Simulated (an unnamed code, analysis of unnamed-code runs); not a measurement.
## Migration in K2TiF6 (P-3m1): V_K hop (4.3 Å), charge −1

Aim: the barrier of one jump in K2TiF6 (P-3m1) at charge −1: V_K hop (4.3 Å). The model is a cell of 54 host atoms with 1 K taken out; K is the atom that moves.

Main program and level: unnamed code; plane-wave PAW DFT, HSE06; nudged elastic band between two relaxed defect structures at fixed charge in a uniform background.

## Step 1: The starting structure

The cell holds 53 atoms: 11 K, 6 Ti and 36 F. Its edges and angles: a = 9.892 Å, b = 9.892 Å, c = 9.271 Å, α = 90.0°, β = 90.0°, γ = 120.0°. It derives from K2TiF6 (space group P-3m1). Nearest the centre at fractional (0.500, 0.500, 0.501): F52 at 1.99 Å, F49 at 1.99 Å, F11 at 2.00 Å, F15 at 2.00 Å, K2 at 2.16 Å, Ti34 at 2.86 Å, Ti35 at 2.86 Å, F46 at 3.41 Å. The cell carries charge −1.

The cell's shortest repeat is 9.3 Å.

## Step 2: Relaxation of the start point, charge −1

The ends come first: from an unrelaxed start the top is counted from too high an energy, and the barrier comes out too low. Small random displacements break the symmetry of the ideal sites, so that the defect can distort if it gains by it. The charge of −1 is set by the electron count, and a uniform background keeps the cell neutral.

The input, qm1.start/input.yaml:

```yaml
crystal:
  lattice:
    - [8.56710569, 4.94622077, 0.0]
    - [-8.56710569, 4.94622077, 0.0]
    - [0.0, 0.0, 9.27080896]
  atoms:
    - { symbol: K, position: [0.0, 0.66666667, 0.34990645] }
    - { symbol: K, position: [0.33333333, 0.33333333, 0.34990645] }
    - { symbol: K, position: [0.66666667, 0.0, 0.34990645] }
    - { symbol: K, position: [0.0, 0.33333333, 0.15009355] }
    - { symbol: K, position: [0.33333333, 0.0, 0.15009355] }
    - { symbol: K, position: [0.66666667, 0.66666667, 0.15009355] }
    - { symbol: Ti, position: [0.0, 0.0, 0.0] }
    - { symbol: Ti, position: [0.33333333, 0.66666667, 0.0] }
    - { symbol: Ti, position: [0.66666667, 0.33333333, 0.0] }
    - { symbol: F, position: [0.15707113, 0.0, 0.38727709] }
    - { symbol: F, position: [0.49040446, 0.66666667, 0.38727709] }
    - { symbol: F, position: [0.8237378, 0.33333333, 0.38727709] }
    - { symbol: F, position: [0.0, 0.15707113, 0.38727709] }
    - { symbol: F, position: [0.33333333, 0.8237378, 0.38727709] }
    - { symbol: F, position: [0.66666667, 0.49040446, 0.38727709] }
    - { symbol: F, position: [0.1762622, 0.50959554, 0.38727709] }
    - { symbol: F, position: [0.50959554, 0.1762622, 0.38727709] }
    - { symbol: F, position: [0.84292887, 0.84292887, 0.38727709] }
    - { symbol: F, position: [0.15707113, 0.15707113, 0.11272291] }
    - { symbol: F, position: [0.49040446, 0.8237378, 0.11272291] }
    - { symbol: F, position: [0.8237378, 0.49040446, 0.11272291] }
    - { symbol: F, position: [0.1762622, 0.66666667, 0.11272291] }
    - { symbol: F, position: [0.50959554, 0.33333333, 0.11272291] }
    - { symbol: F, position: [0.84292887, 0.0, 0.11272291] }
    - { symbol: F, position: [0.0, 0.84292887, 0.11272291] }
    - { symbol: F, position: [0.33333333, 0.50959554, 0.11272291] }
    - { symbol: F, position: [0.66666667, 0.1762622, 0.11272291] }
    - { symbol: K, position: [0.0, 0.66666667, 0.84990645] }
    - { symbol: K, position: [0.33333333, 0.33333333, 0.84990645] }
    - { symbol: K, position: [0.66666667, 0.0, 0.84990645] }
    - { symbol: K, position: [0.0, 0.33333333, 0.65009355] }
    - { symbol: K, position: [0.33333333, 0.0, 0.65009355] }
    - { symbol: Ti, position: [0.0, 0.0, 0.5] }
    - { symbol: Ti, position: [0.33333333, 0.66666667, 0.5] }
    - { symbol: Ti, position: [0.66666667, 0.33333333, 0.5] }
    - { symbol: F, position: [0.15707113, 0.0, 0.88727709] }
    - { symbol: F, position: [0.49040446, 0.66666667, 0.88727709] }
    - { symbol: F, position: [0.8237378, 0.33333333, 0.88727709] }
    - { symbol: F, position: [0.0, 0.15707113, 0.88727709] }
    - { symbol: F, position: [0.33333333, 0.8237378, 0.88727709] }
    - { symbol: F, position: [0.66666667, 0.49040446, 0.88727709] }
    - { symbol: F, position: [0.1762622, 0.50959554, 0.88727709] }
    - { symbol: F, position: [0.50959554, 0.1762622, 0.88727709] }
    - { symbol: F, position: [0.84292887, 0.84292887, 0.88727709] }
    - { symbol: F, position: [0.15707113, 0.15707113, 0.61272291] }
    - { symbol: F, position: [0.49040446, 0.8237378, 0.61272291] }
    - { symbol: F, position: [0.8237378, 0.49040446, 0.61272291] }
    - { symbol: F, position: [0.1762622, 0.66666667, 0.61272291] }
    - { symbol: F, position: [0.50959554, 0.33333333, 0.61272291] }
    - { symbol: F, position: [0.84292887, 0.0, 0.61272291] }
    - { symbol: F, position: [0.0, 0.84292887, 0.61272291] }
    - { symbol: F, position: [0.33333333, 0.50959554, 0.61272291] }
    - { symbol: F, position: [0.66666667, 0.1762622, 0.61272291] }
total_charge: -1
basis:
  ecutwfc: 420
  xc_grid: 2
hamiltonian:
  xc: hse06
kpoints:
  mp_grid: { grid: [1, 1, 1], shift: [0.25, 0.25, 0.25] }
scf:
  occupations: { method: fixed }
  max_iter: 150
output:
  forces: true
relax:
  f_tol: 0.02
  max_steps: 70
  random_displacement: { amplitude: 0.03, seed: 2142 }
```

Command:

```console
> dft run input.yaml --threads 32 --pin off --max-ram 84787MiB --backend cuda --events-out ev --progress --plain --runs-dir out --max-vram 78GiB
```

The program printed:

```text
Warning: kpoints.mp_grid.shift: disabling space-group detection — at a shift other than 0 and half a step a hybrid functional's run that is held to the crystal's symmetry can end above its lowest stat [...]
[...]
exact exchange: scf.exx.singularity resolves to wigner_seitz, which cuts the screened interaction at the faces of the exchange supercell's Wigner-Seitz cell, so that each pair interacts once, at the s [...]
Engine: dft, aarch64-unknown-linux-gnu
[...]
Pseudopotential: K, paw, valence charge 9, recommended cutoff 420 eV (normal), K.paw
Pseudopotential: Ti, paw, valence charge 12, recommended cutoff 420 eV (normal), Ti.paw
Pseudopotential: F, paw, valence charge 7, recommended cutoff 420 eV (normal), F.paw
Functional definition: HSE06
[...]
Crystal: 53 atoms, lattice volume = 785.697 Å³
Basis set: ecut = 420 eV, 15427 PW (Γ), exchange–correlation on 144×144×128 points (8 copies of the dense FFT grid, shifted against one another)
[...]
k-points: 1
[...]
SCF 1 converged in 9 iterations: F = -61081.920443 eV  dr2 = 5.66e-8
[...]
relax step   1: F+E_penalty+E_count = -61083.16629795 eV  Δ(F+E_penalty+E_count) = +0.000e0 eV  max|allowed force component| = 2.292e0 eV/Å  Δτ_max = 0.0000 Å  (22 SCF iters, accepted)
[...]
SCF 8 converged in 5 iterations: F = -61083.890840 eV  dr2 = 1.87e-6
[...]
relax step   3: F+E_penalty+E_count = -61083.89085854 eV  Δ(F+E_penalty+E_count) = -1.124e-1 eV  max|allowed force component| = 6.345e-2 eV/Å  Δτ_max = 0.0971 Å  (13 SCF iters, dr2 threshold 4.10e-5 e [...]
[...]
hybrid outer 1: dexx = +7.479e-8 eV, tail = 1.69e-7 eV
[...]
hybrid outer 3: dexx = +2.985e-9 eV, tail = 3.51e-9 eV, Δε = 2.10e-5 eV (about 3.52e-6 eV left of the loop's levels), ΔF = 2.23e-3 eV/Å (tail 1.21e-3)
[...]
--- Relaxed structure (5 steps of the walk, 5 accepted, 0 SCFs on fresh bases) ---
[...]
```

It took 17 s on 1 × NVIDIA GB200 with 32 threads of Arm Neoverse V2, shared host; peak memory 1.9 GiB.

Relaxation path:

| step | energy less that of the first step (eV) | largest force component (eV/Å) |
| --- | --- | --- |
| 1 | 0.0000 | 2.2916 |
| 2 | -0.6121 | 0.8100 |
| 3 | -0.7246 | 0.0634 |
| 4 | -0.7246 | 0.0570 |
| 5 | -0.7278 | 0.0089 |

The atoms that moved most (Å, from the sites as typed, ahead of the random displacement):

| atom | dx | dy | dz | length |
| --- | --- | --- | --- | --- |
| K28 | -0.170 | -0.098 | -0.144 | 0.244 |
| K30 | 0.170 | -0.098 | -0.144 | 0.243 |
| K29 | 0.000 | 0.194 | -0.145 | 0.242 |
| F52 | -0.053 | -0.068 | -0.039 | 0.094 |
| F49 | 0.053 | -0.068 | -0.037 | 0.093 |
| F50 | -0.033 | 0.080 | -0.034 | 0.093 |
| F46 | -0.083 | -0.012 | -0.039 | 0.093 |
| F47 | 0.084 | -0.012 | -0.036 | 0.092 |

Neighbours of K2 at the end:

| atom | distance (Å) |
| --- | --- |
| F19 | 2.807 |
| F23 | 2.826 |
| F26 | 2.829 |
| F13 | 2.840 |
| F10 | 2.840 |
| F15 | 2.850 |
| F11 | 2.850 |
| F17 | 2.929 |
| F16 | 2.929 |
| F52 | 2.938 |
| F49 | 2.939 |
| F45 | 2.976 |

Read from the output:

```
free energy                                                                                       : -61083.8941 eV
r.m.s. move of the farther half of the atoms                                                      : 0.08006 Å
largest move from the ideal geometry of this structure, a common shift of the far atoms taken out : 0.2446 Å
```

The relaxation gained 0.728 eV and ended with a largest force component of 0.0089 eV/Å.

## Step 3: Relaxation of the end point, charge −1

The end point is relaxed in the same cell and settings, so that the two energies compare. Atoms more than 3.2 Å from the middle of the hop start where the first relaxation left them, the nearer ones on or close to their ideal places, with small random displacements.

The input, qm1.end/input.yaml:

```yaml
crystal:
  lattice:
    - [8.56710569, 4.94622077, 0.0]
    - [-8.56710569, 4.94622077, 0.0]
    - [0.0, 0.0, 9.27080896]
  atoms:
    - { symbol: K, position: [-0.00222521, 0.66717582, 0.35246301] }
    - { symbol: K, position: [0.666667, 0.666667, 0.651106] }
[... 8 atom lines left out ...]
    - { symbol: F, position: [0.49040446, 0.66666667, 0.38727709] }
[... 3 atom lines left out ...]
    - { symbol: F, position: [0.66666667, 0.49040446, 0.38727709] }
    - { symbol: F, position: [0.17282831, 0.51267222, 0.38510539] }
    - { symbol: F, position: [0.51267224, 0.17267453, 0.38544503] }
[... 11 atom lines left out ...]
    - { symbol: K, position: [0.35343885, 0.35343488, 0.83281151] }
[... 4 atom lines left out ...]
    - { symbol: Ti, position: [0.33333333, 0.66666667, 0.5] }
    - { symbol: Ti, position: [0.66666667, 0.33333333, 0.5] }
[... 10 atom lines left out ...]
    - { symbol: F, position: [0.48481423, 0.8278725, 0.60710267] }
    - { symbol: F, position: [0.8278768, 0.48474374, 0.60737777] }
[... 1 atom line left out ...]
    - { symbol: F, position: [0.50959554, 0.33333333, 0.61272291] }
[... 2 atom lines left out ...]
    - { symbol: F, position: [0.33333333, 0.50959554, 0.61272291] }
    - { symbol: F, position: [0.66716855, 0.17537072, 0.61099807] }
total_charge: -1
basis:
  ecutwfc: 420
  xc_grid: 2
hamiltonian:
  xc: hse06
kpoints:
  mp_grid: { grid: [1, 1, 1], shift: [0.25, 0.25, 0.25] }
scf:
  occupations: { method: fixed }
  max_iter: 150
output:
  forces: true
relax:
  f_tol: 0.02
  max_steps: 70
  random_displacement: { amplitude: 0.01, seed: 2142 }
```

The program printed:

```text
[...]
Crystal: 53 atoms, lattice volume = 785.697 Å³
Basis set: ecut = 420 eV, 15427 PW (Γ), exchange–correlation on 144×144×128 points (8 copies of the dense FFT grid, shifted against one another)
[...]
k-points: 1
[...]
SCF 1 converged in 9 iterations: F = -61081.669334 eV  dr2 = 8.53e-8
[...]
SCF 8 converged in 6 iterations: F = -61083.890594 eV  dr2 = 3.07e-7
[...]
relax step   4: F+E_penalty+E_count = -61083.89063125 eV  Δ(F+E_penalty+E_count) = -2.855e-8 eV  max|allowed force component| = 4.480e-2 eV/Å  Δτ_max = 0.0000 Å  (5 SCF iters, accepted)
[...]
hybrid outer 1: dexx = +7.810e-9 eV, tail = 1.03e-7 eV
[...]
relax step   7: F+E_penalty+E_count = -61083.89430554 eV  Δ(F+E_penalty+E_count) = -4.149e-8 eV  max|allowed force component| = 3.997e-3 eV/Å  Δτ_max = 0.0000 Å  (5 SCF iters, accepted)
[...]
--- Relaxed structure (7 steps of the walk, 7 accepted, 0 SCFs on fresh bases) ---
[...]
```

The job ended after 21 s (1 × NVIDIA GB200 with 32 threads; peak memory 1.9 GiB; 65 s of CPU time).

Step by step:

| step | energy less that of the first step (eV) | largest force component (eV/Å) |
| --- | --- | --- |
| 1 | 0.0000 | 2.8228 |
| 2 | -0.7384 | 0.6582 |
| 3 | -0.8234 | 0.0446 |
| 4 | -0.8234 | 0.0448 |
| 5 | -0.8263 | 0.0459 |
| 6 | -0.8271 | 0.0044 |
| 7 | -0.8271 | 0.0040 |

The atoms that moved most (Å, from the sites as typed, ahead of the random displacement):

| atom | dx | dy | dz | length |
| --- | --- | --- | --- | --- |
| K6 | 0.000 | -0.192 | 0.152 | 0.245 |
| K29 | 0.000 | -0.191 | 0.153 | 0.244 |
| K5 | -0.171 | 0.101 | 0.108 | 0.226 |
| K28 | 0.170 | 0.101 | 0.108 | 0.226 |
| K4 | 0.171 | 0.100 | 0.108 | 0.225 |
| K30 | -0.170 | 0.101 | 0.108 | 0.225 |
| F50 | 0.055 | -0.134 | 0.041 | 0.151 |
| F13 | -0.054 | -0.133 | 0.042 | 0.149 |

Neighbours of K2 at the end:

| atom | distance (Å) |
| --- | --- |
| F44 | 2.813 |
| F37 | 2.827 |
| F41 | 2.827 |
| F50 | 2.839 |
| F51 | 2.841 |
| F52 | 2.848 |
| F49 | 2.848 |
| F47 | 2.932 |
| F46 | 2.934 |
| F15 | 2.940 |
| F11 | 2.940 |
| F18 | 2.974 |

This step gave:

- free energy: -61083.8943 eV
- r.m.s. move of the farther half of the atoms: 0.07988 Å
- largest move from the ideal geometry of this structure, a common shift of the far atoms taken out: 0.2497 Å

The relaxation gained 0.827 eV and ended with a largest force component of 0.004 eV/Å. The end lies within 1 meV of the start.

(Continued in part 2 of 2.)

[Logs are printed without paths, hosts, clocks, repeated set-up lines and the standing remarks that a program may print on its own settings, such as how far it seeks lower states.]

[Hosts, paths, dates, database ids (printed as entryN), source tags and the programs' standing remarks are cut or masked in the printed files.]
